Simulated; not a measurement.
```json
{"subject": "SiO2 (I-42d): phonons and vibrational spectra", "lattice_ang": [[-2.4645, 2.4645, 3.6353], [2.4645, -2.4645, 3.6353], [2.4645, 2.4645, -3.6353]], "atoms": [["Si", 1.0, 0.0, 0.0], ["Si", 0.75, 0.25, 0.5], ["O", 0.971, 0.625, 0.846], ["O", 0.375, 0.221, 0.346], ["O", 0.779, 0.125, 0.154], ["O", 0.875, 0.029, 0.654]], "method": "DFT LDA, scalar-relativistic, plane waves, PseudoDojo norm-conserving pseudopotentials", "program": "unnamed code", "settings_of_one_run": "cutoff 1142.88 eV, 8×8×8 k-mesh, fixed occupations", "cost": "1 run, 25 min in all on 4 threads of Arm Neoverse N1, shared host (the runs of this entry)", "notes": "With the macroscopic field of the longitudinal modes the top of the zone-centre spectrum lies at 1241 cm⁻¹, against 1127 cm⁻¹ without it. These are harmonic frequencies at zero temperature: anharmonic shifts, linewidths and thermal expansion are left out.", "results": {"space_group_within_0p01_a": "I-42d", "volume_per_atom": "14.7 Å³", "gap_on_the_k_mesh": "5.83 eV", "highest_optical_mode_at_the_zone_centre_no_lo_to_term": "1127 cm⁻¹", "top_of_the_zone_centre_spectrum_with_the_field": "1241 cm⁻¹", "lowest_optical_zone_centre_mode": "134 cm⁻¹", "mean_high_frequency_dielectric_constant": "2.22", "mean_static_dielectric_constant": "3.89", "largest_born_charge_third_of_the_trace": "3.32 e", "imaginary_modes_at_gamma_the_only_wavevector_solved": "none"}}
```

[Logs are printed without paths, hosts, clocks, repeated set-up lines and the standing remarks that a program may print on its own settings, such as how far it seeks lower states.]

[Hosts, paths, dates, database ids (printed as entryN), source tags and the programs' standing remarks are cut or masked in the printed files.]
